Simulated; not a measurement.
**Band extrema and thermoelectric coefficients of MgO**

How do electrons and holes move in MgO? Find the band edges, their curvature and the transport coefficients against doping.

Program: an electronic-structure code. Level of theory: DFT PBEsol, scalar-relativistic, plane waves, norm-conserving pseudopotentials. Results are calculated unless marked as measured.

**1. Starting point**

It takes space group P-6m2 (No. 187, hexagonal). The conventional cell has a = 2.938 Å, b = 2.938 Å, c = 2.680 Å, α = 90.00°, β = 90.00°, γ = 120.00°. Nearest to Mg lie 6 O at 2.16 Å. O has 6 Mg at 2.16 Å nearest. Farther neighbours and most contacts between anions are not listed.

**2. A first look on a coarse mesh**

A cheap first run: it tells metal from semiconductor and sets the mesh and the occupations of what follows.

The input, input.yaml:

```yaml
crystal:
  lattice:
    - [2.938021, 0.0, 0.0]
    - [-1.46901, 2.544401, 0.0]
    - [0.0, 0.0, 2.67968]
  atoms:
    - { symbol: Mg, position: [0.0, 0.0, 0.0] }
    - { symbol: O, position: [0.333333, 0.666667, 0.5] }
kpoints:
  mp_grid: { grid: [9, 9, 6] }
hamiltonian:
  xc: pbesol
  pseudopotentials: { kind: nc }
scf:
  occupations: { method: gaussian, width: 0.1 }
output:
  forces: true
  stress: true
  eigenvalues: true
```

Launch:

```bash
$ dft run input.yaml --threads 4 --pin off --max-ram 9216MiB --backend cpu --events-out ev --progress --plain --runs-dir out
```

Numbers of over 12 decimals in the logs are rounded to 6 here.

The log of the run:

```text
Warning: the atoms were moved onto the symmetric positions of the space group found under crystal.symmetry.tolerance 1.0e-5 (fractional; no operation is sought that the atoms, as they stand in a round, miss by more than twice it, and no atom is moved by as much as it), and the run uses the moved positions. Before a round's move an operation carried an atom to 1.47e-6 Å from where it should land, the largest such dist [...]
Engine: dft, aarch64-unknown-linux-gnu
Pseudopotentials: kind: nc
Pseudopotential: Mg, nc, valence charge 10, recommended cutoff 1142.878222 eV (normal), Mg.nc.paw (PseudoDojo's, or run here from an input of PseudoDojo's)
Pseudopotential: O, nc, valence charge 6, recommended cutoff 1142.878222 eV (normal), O.nc.paw (PseudoDojo's, or run here from an input of PseudoDojo's)
Functional definition: PBEsol
  exchange = pbesol_x
  correlation = pbesol_c
Crystal: 2 atoms, lattice volume = 20.032 Å³
Basis set: ecut = 1142.878222 eV, 1737 PW (Γ), exchange–correlation on 72×72×60 points (8 copies of the dense FFT grid, shifted against one another)
Bands: 12, of which v1, the nominal top of the filled ones, is band 8 counted from 1 (7 counted from 0)
Symmetry: 12 space group operations
Space group: P-6m2 (ITA 187), of the structure as read, at distance tolerance 2.7e-5 Å
k-points: 48 of 486 (time reversal used)
Non-local potential: Mg, projectors of the file, l = 0: 2, l = 1: 2
Non-local potential: O, projectors of the file, l = 0: 2, l = 1: 2, l = 2: 1
Initial density: superposition of atomic densities (chi_scale 0.1, normalization cell, long waves kept (reshape's long-wave potential 0.00 eV rms))
Initial wavefunctions: pseudopotential atomic-orbital guess
Functional: x = pbesol(κ = 0.804, μ = 0.123457), c = pbesol(β = 0.046)
SCF iter   1: F=—  HF=-2065.332223 eV  |F-HF|=—  |Δ(HF+E_count)|=         —  Δρ=9.15e-2  dr2=7.79e-1  ethr=3.10e-3  ⟨swp⟩=5.5  Hψ=3701  notcnv=0
preconditioner: auto → none  [insulator: Δε(μ)=2.812 eV  Ē_g=17.372 eV  σ=0.100 eV  W_gap=1.00  n_scr=8 (ndim 8)  ℏωp=23.5 eV  f_vac=0.000  D(μ)=0.00/eV (n_scr^D=0)  ε∞_Penn≈2.8]
SCF iter   2: F=—  HF=-2065.007736 eV  |F-HF|=—  |Δ(HF+E_count)|=   3.24e-1  Δρ=2.98e-2  dr2=1.02e-1  ethr=3.10e-3  ⟨swp⟩=2.2  Hψ=1461  notcnv=0
SCF iter   3: F=—  HF=-2064.987044 eV  |F-HF|=—  |Δ(HF+E_count)|=   2.07e-2  Δρ=1.08e-2  dr2=1.01e-2  ethr=6.37e-4  ⟨swp⟩=2.4  Hψ=1077  notcnv=0
SCF iter   4: F=—  HF=-2064.985828 eV  |F-HF|=—  |Δ(HF+E_count)|=   1.22e-3  Δρ=4.37e-3  dr2=2.43e-3  ethr=6.34e-5  ⟨swp⟩=2.0  Hψ=768  notcnv=0
SCF iter   5: F=—  HF=-2064.985560 eV  |F-HF|=—  |Δ(HF+E_count)|=   2.68e-4  Δρ=1.75e-3  dr2=3.78e-4  ethr=1.52e-5  ⟨swp⟩=1.2  Hψ=594  notcnv=0
SCF iter   6: F=—  HF=-2064.985520 eV  |F-HF|=—  |Δ(HF+E_count)|=   4.02e-5  Δρ=3.26e-4  dr2=1.38e-5  ethr=2.36e-6  ⟨swp⟩=2.1  Hψ=664  notcnv=0
SCF iter   7: F=—  HF=-2064.985344 eV  |F-HF|=—  |Δ(HF+E_count)|=   1.76e-4  Δρ=3.14e-5  dr2=1.42e-7  ethr=8.65e-8  ⟨swp⟩=2.0  Hψ=700  notcnv=0
SCF iter   8: F=-2064.985344 eV  HF=-2064.985344 eV  |F-HF|=6.19e-10  |Δ(HF+E_count)|=   2.00e-9  Δρ=3.29e-6  dr2=1.01e-9  ethr=6.25e-10  ⟨swp⟩=6.0  Hψ=2653  notcnv=0
SCF 1 converged in 8 iterations: F = -2064.985344 eV  dr2 = 1.01e-9
SCF converged after 8 iterations
Free energy (F): -2064.985344 eV
Harris-Foulkes:  -2064.985344 eV  (|F-HF|=6.19e-10)
Internal energy: -2064.985344 eV  (E = F + TS)
E sigma→0 (E₀):  -2064.985344 eV
Fermi energy:    9.206629 eV
--- Per-component energies (eV) ---
  E_band       = -307.519184
  E_kinetic    = 1226.784757
  E_local      = -1732.339622  (includes V_loc(G=0)·N_el)
  E_nonlocal   = -564.516208
  E_hartree    = 584.711920
  E_xc         = -326.850400
  E_vxc        = -406.871105  (∫ρ·V_xc dr)
  E_ewald      = -1252.775792
  E_smearing   = -0.000000  (= −TS)
  E_closure    = 0.000000  (closes the sum)
  Σ components = -2064.985344   (vs F -2064.985344, Δ=0.00e0)
--- Forces (eV/Å), atoms counted from 1 ---
  atom   1  Mg    -0.00000000    -0.00000000     0.00000000
  atom   2  O      0.00000000    -0.00000000     0.00000000
  max |Σ_I F_I| component: 5.70e-17 eV/Å
--- Stress (GPa, compression-positive) ---
       -3.860519       0.000000       0.000000
        0.000000      -3.860519       0.000000
        0.000000       0.000000      -4.036022
  P = ⅓ Tr σ = -3.9190 GPa (-39.190 kbar)
--- Band table (eV; the first three rows and the last of 48) ---
  k-point 0: bands = [... 4 lower, -9.5809, 7.1306, 7.1306, 7.3267, 10.6763, 19.5557, 23.2370, 23.2370]
  k-point 1: bands = [... 4 lower, -9.3337, 5.6115, 7.2511, 7.2511, 11.9880, 19.6389, 23.6077, 23.6077]
  k-point 2: bands = [... 4 lower, -8.7771, 3.3177, 7.5044, 7.5044, 13.9904, 18.5272, 24.6185, 24.6185]
  k-point 47: bands = [... 4 lower, -7.6546, 4.2104, 5.2252, 5.2548, 13.9674, 18.1870, 21.0420, 22.3320]
```

Elapsed: 1.7 s, on 4 threads of Arm Neoverse V1, shared host; peak memory 0.31 GiB.

A gap read on the k-mesh alone can miss the band edges.

Numbers from this step:

| Item | Value |
| --- | --- |
| free energy | -2064.9853 eV |
| pressure | -3.919 GPa |
| energy per atom | -1032.4927 eV |
| volume per atom | 10.02 Å³/atom |
| VBM k | 0.3333, 0.3333, 0 |
| CBM k | 0, 0, 0 |
| gap on the ground-state mesh | 2.942 eV |
| direct gap on the ground-state mesh | 3.350 eV |

The cell starts stretched (-3.9 GPa), and the mesh shows a gap of 2.94 eV.

**3. Relaxation**

Gaps and masses hang on the geometry, which is therefore relaxed at this level first.

input.yaml, the sections that differ from step 2:

```yaml
kpoints:
  mp_grid: { grid: [9, 9, 8] }
scf:
  occupations: { method: gaussian, width: 0.02 }
relax:
  adjacent_minimum: "off"
  f_tol: 0.005
  max_steps: 80
  cell: { stress_tol: 0.05 }
# crystal, hamiltonian, output: as in step 2
```

The log of the run:

```text
[...]
Crystal: 2 atoms, lattice volume = 20.032 Å³
Basis set: ecut = 1142.878222 eV, 1737 PW (Γ), exchange–correlation on 72×72×60 points (8 copies of the dense FFT grid, shifted against one another)
Bands: 12, of which v1, the nominal top of the filled ones, is band 8 counted from 1 (7 counted from 0)
Symmetry: 12 space group operations
[...]
k-points: 60 of 648 (time reversal used)
[...]
SCF iter   1: F=—  HF=-2065.333040 eV  |F-HF|=—  |Δ(HF+E_count)|=         —  Δρ=9.15e-2  dr2=7.79e-1  ethr=3.10e-3  ⟨swp⟩=5.3  Hψ=4671  notcnv=0
[...]
SCF iter   8: F=-2064.986025 eV  HF=-2064.986025 eV  |F-HF|=5.51e-10  |Δ(HF+E_count)|=   1.22e-9  Δρ=3.09e-6  dr2=9.09e-10  ethr=6.25e-10  ⟨swp⟩=6.1  Hψ=3348  notcnv=0
SCF 1 converged in 8 iterations: F = -2064.986025 eV  dr2 = 9.09e-10
relax step   1: F+E_penalty+E_count = -2064.98602450 eV  Δ(F+E_penalty+E_count) = +0.000e0 eV  max|allowed force component| = 2.667e-17 eV/Å  Δτ_max = 0.0000 Å  P = -3.914 GPa  Ω = 20.032 Å³  (8 SCF iters, dr2 threshold 1.00e-7 eV, accepted)
Crystal: 2 atoms, lattice volume = 19.768 Å³
Basis set: ecut = 1142.878222 eV, 1707 PW (Γ), exchange–correlation on 72×72×60 points (8 copies of the dense FFT grid, shifted against one another)
[...]
iter 1 solved again at ethr=1.89e-6 eV; its pass at ethr=3.10e-3 eV (dr2=3.02e-4 eV) is discarded
[...]
SCF iter   5: F=-2064.990947 eV  HF=-2064.990947 eV  |F-HF|=2.59e-9  |Δ(HF+E_count)|=   5.83e-8  Δρ=1.32e-5  dr2=2.31e-8  ethr=1.25e-9  ⟨swp⟩=5.1  Hψ=3451  notcnv=0
SCF 2 converged in 5 iterations: F = -2064.990947 eV  dr2 = 2.31e-8
relax step   2: F+E_penalty+E_count = -2064.99094697 eV  Δ(F+E_penalty+E_count) = -4.922e-3 eV  max|allowed force component| = 1.908e-17 eV/Å  Δτ_max = 0.0000 Å  P = -2.205 GPa  Ω = 19.768 Å³  energy of the carried Pulay correction = +1.105e-4 eV  (5 SCF iters, dr2 threshold 2.00e-7 eV, accepted)
Crystal: 2 atoms, lattice volume = 19.434 Å³
Basis set: ecut = 1142.878222 eV, 1683 PW (Γ), exchange–correlation on 72×72×60 points (8 copies of the dense FFT grid, shifted against one another)
[...]
SCF iter   5: F=-2064.993127 eV  HF=-2064.993127 eV  |F-HF|=4.73e-9  |Δ(HF+E_count)|=   7.74e-8  Δρ=1.24e-5  dr2=1.57e-8  ethr=1.25e-9  ⟨swp⟩=5.5  Hψ=3553  notcnv=0
SCF 3 converged in 5 iterations: F = -2064.993127 eV  dr2 = 1.57e-8
relax step   3: F+E_penalty+E_count = -2064.99312665 eV  Δ(F+E_penalty+E_count) = -2.180e-3 eV  max|allowed force component| = 3.585e-17 eV/Å  Δτ_max = 0.0000 Å  P = +0.324 GPa  Ω = 19.434 Å³  energy of the carried Pulay correction = +2.531e-4 eV  (5 SCF iters, dr2 threshold 2.00e-7 eV, accepted)
[...]
relax step   4: F+E_penalty+E_count = -2064.99327186 eV  Δ(F+E_penalty+E_count) = -1.452e-4 eV  max|allowed force component| = 3.441e-17 eV/Å  Δτ_max = 0.0000 Å  P = +0.020 GPa  Ω = 19.466 Å³  energy of the carried Pulay correction = +2.391e-4 eV  (4 SCF iters, dr2 threshold 2.00e-7 eV, accepted)
[...]
relax step   5: F+E_penalty+E_count = -2064.99327311 eV  Δ(F+E_penalty+E_count) = -1.254e-6 eV  max|allowed force component| = 2.660e-17 eV/Å  Δτ_max = 0.0000 Å  P = +0.000 GPa  Ω = 19.470 Å³  energy of the carried Pulay correction = +2.376e-4 eV  (3 SCF iters, dr2 threshold 2.53e-8 eV, accepted)
[...]
SCF iter   1: F=—  HF=-2064.993279 eV  |F-HF|=—  |Δ(HF+E_count)|=         —  Δρ=5.47e-5  dr2=3.56e-8  ethr=3.64e-7  ⟨swp⟩=4.0  Hψ=6880  notcnv=0
eigensolver tolerance schedule: the retry pair's looser diagonalisation over-reported the residual by 1636.93 of it (diagonalisation noise at 0.24 of the residual, at the tolerance the schedule requests for it); recorded, not acted on — ethr = c·dr2/N_el stays at c = 1.0e-1
SCF iter   2: F=—  HF=-2064.993107 eV  |F-HF|=—  |Δ(HF+E_count)|=   1.72e-4  Δρ=2.82e-5  dr2=1.10e-8  ethr=2.22e-10  ⟨swp⟩=2.1  Hψ=1211  notcnv=0
[...]
SCF iter   5: F=-2064.993107 eV  HF=-2064.993107 eV  |F-HF|=5.46e-12  |Δ(HF+E_count)|=  9.64e-11  Δρ=2.91e-7  dr2=7.08e-12  ethr=1.00e-12  ⟨swp⟩=6.0  Hψ=3080  notcnv=0
SCF 6 converged in 5 iterations: F = -2064.993107 eV  dr2 = 7.08e-12
relax step   6: F+E_penalty+E_count = -2064.99310698 eV  Δ(F+E_penalty+E_count) = +1.661e-4 eV  max|allowed force component| = 2.776e-17 eV/Å  Δτ_max = 0.0000 Å  P = -0.036 GPa  Ω = 19.470 Å³  stress off target by 3.67e-2 GPa  SCF on the basis re-selected at this cell (its energy is not comparable with the rows above)  (5 SCF iters)
basis re-selected at this cell: Δ(F+E_penalty+E_count) = +1.661e-4 eV, ΔP = -0.036 GPa vs the last step (what re-selecting the basis moved, of the pressure what is left beyond the Pulay correction that the steps carried, after the strain that the cell walked since its last selection, with what the two solves' SCF thresholds leave and, on support functions, any second-order correction that the steps lacked; it is no m [...]
SCF converged after 5 iterations
Free energy (F): -2064.993107 eV
[...]
Internal energy: -2064.993107 eV  (E = F + TS)
E sigma→0 (E₀):  -2064.993107 eV
Fermi energy:    9.652618 eV
[...]
--- Stress (GPa, compression-positive) ---
       -0.035699       0.000000       0.000000
        0.000000      -0.035699       0.000000
        0.000000       0.000000      -0.036688
  P = ⅓ Tr σ = -0.0360 GPa (-0.360 kbar)
--- Band table (eV; the first three rows and the last of 60) ---
  k-point 0: bands = [... 4 lower, -9.3826, 7.4640, 7.4640, 7.6529, 11.2350, 19.9924, 23.8444, 23.8444]
  k-point 1: bands = [... 4 lower, -9.2331, 6.5368, 7.5358, 7.5358, 12.0833, 20.1335, 24.0505, 24.0505]
  k-point 2: bands = [... 4 lower, -8.8434, 4.6463, 7.7150, 7.7150, 13.5264, 19.8465, 24.6441, 24.6441]
  k-point 59: bands = [... 4 lower, -7.3508, 4.4552, 5.5017, 5.5037, 14.3769, 18.8180, 21.7173, 22.9198]
--- Relaxed structure (5 steps of the walk, 5 accepted, 1 SCFs on fresh bases) ---
  F+E_penalty+E_count = -2064.99310698 eV   max|allowed force component| = 2.776e-17 eV/Å   (the final SCF, on the basis selected at the relaxed cell)
  cell:  # Å, volume = 19.4699 Å³
    - [2.908845, -2.858084284435875e-7, 0.0]
    - [-1.454422, 2.519134, 0.0]
    - [0.0, 0.0, 2.657000]
  atoms:
    - { symbol: Mg, position: [-1.8503699430566214e-17, -1.850372590034581e-17, 0.0] }
    - { symbol: O, position: [0.333333, 0.666667, 0.5] }
```

The job ended after 9.2 s (4 threads; peak memory 0.36 GiB).

Relaxation path:

| step | energy less that of the first step (eV) | largest force component (eV/Å) | pressure (GPa) | volume (Å³) |
| --- | --- | --- | --- | --- |
| 1 | 0.0000 | 0.0000 | -3.91 | 20.03 |
| 2 | -0.0049 | 0.0000 | -2.20 | 19.77 |
| 3 | -0.0071 | 0.0000 | 0.32 | 19.43 |
| 4 | -0.0072 | 0.0000 | 0.02 | 19.47 |
| 5 | -0.0072 | 0.0000 | 0.00 | 19.47 |
| 6* | -0.0071 | 0.0000 | -0.04 | 19.47 |

Relaxation steps marked * repeat the geometry before them on a plane-wave basis chosen anew for their cell, so energy and pressure can jump there.

Forces are held to the 12 operations that the run works with; a distortion that breaks them can't arise in this run.

| conventional cell, symmetrised | before | after | change |
| --- | --- | --- | --- |
| a (Å) | 2.938 | 2.909 | -1.0 % |
| b (Å) | 2.938 | 2.909 | -1.0 % |
| c (Å) | 2.680 | 2.657 | -0.8 % |
| volume (Å³/atom) | 10.02 | 9.73 | -2.8 % |

Final coordinates:

```
Mg O
1.0
     2.90884    0.00000    0.00000
    -1.45442    2.51913    0.00000
     0.00000    0.00000    2.65700
Mg O
1 1
Direct
  0.00000 0.00000 0.00000
  0.33333 0.66667 0.50000
```

Numbers from this step:

```yaml
free_energy: -2064.9931 eV
pressure: -0.03603 GPa
energy_per_atom: -1032.4966 eV
volume_per_atom: 9.735 Å³/atom
gap_on_the_ground_state_mesh: 3.165 eV
direct_gap_on_the_ground_state_mesh: 3.582 eV
```

The relaxation ends with a pressure of -0.04 GPa.

**4. Tight relaxation**

The runs that follow take small differences, which need a base closer to rest than an ordinary relaxation gives.

input.yaml, the sections that differ from step 3:

```yaml
crystal:
  lattice:
    - [2.9088449017, -2.858e-07, 0.0]
    - [-1.4544222033, 2.5191337235, 0.0]
    - [0.0, 0.0, 2.6570001673]
  atoms:
    - { symbol: Mg, position: [0.0, 0.0, 0.0] }
    - { symbol: O, position: [0.3333333333, 0.6666666667, 0.5] }
scf:
  occupations: { method: fixed }
relax:
  adjacent_minimum: "off"
  f_tol: 0.001
  max_steps: 60
  cell: { stress_tol: 0.01 }
# kpoints, hamiltonian, output: as in step 3
```

The log of the run:

```text
[...]
Crystal: 2 atoms, lattice volume = 19.470 Å³
Basis set: ecut = 1142.878222 eV, 1695 PW (Γ), exchange–correlation on 72×72×60 points (8 copies of the dense FFT grid, shifted against one another)
Bands: 12, of which v1, the nominal top of the filled ones, is band 8 counted from 1 (7 counted from 0)
Symmetry: 12 space group operations
[...]
k-point 59: bands = [... 4 lower, -7.3480, 4.4574, 5.5039, 5.5062, 14.3807, 18.8237, 21.7233, 22.9250]
--- Relaxed structure (3 steps of the walk, 3 accepted, 1 SCFs on fresh bases) ---
[...]
cell:  # Å, volume = 19.4649 Å³
    - [2.908599, -2.857989355507987e-7, 0.0]
    - [-1.454299, 2.518921, 0.0]
    - [0.0, 0.0, 2.656770]
  atoms:
    - { symbol: Mg, position: [0.0, -3.7007434155248937e-17, 0.0] }
    - { symbol: O, position: [0.333333, 0.666667, 0.500000] }
[key lines of the parts left out:]
SCF converged after 5 iterations
Free energy (F): -2064.993107 eV
Fermi energy:    8.073314 eV
P = ⅓ Tr σ = 0.0012 GPa (0.012 kbar)
```

Elapsed: 5.7 s, on 4 threads; peak memory 0.36 GiB.

Little changed from the start: no atom moved by 0.005 Å and no cell edge by 0.1 %.

Numbers from this step:

| Item | Value |
| --- | --- |
| pressure | 0.001228 GPa |
| volume per atom | 9.732 Å³/atom |
| gap on the ground-state mesh | 3.167 eV |
| direct gap on the ground-state mesh | 3.584 eV |

[end of part 1 of 2]

[Launcher and loader lines and one remark on files are left out of these logs.]

[Logs are printed without paths, hosts, clocks, repeated set-up lines and the standing remarks that a program may print on its own settings, such as how far it seeks lower states.]

[Hosts, paths, dates, database ids (printed as entryN), source tags and the programs' standing remarks are cut or masked in the printed files.]
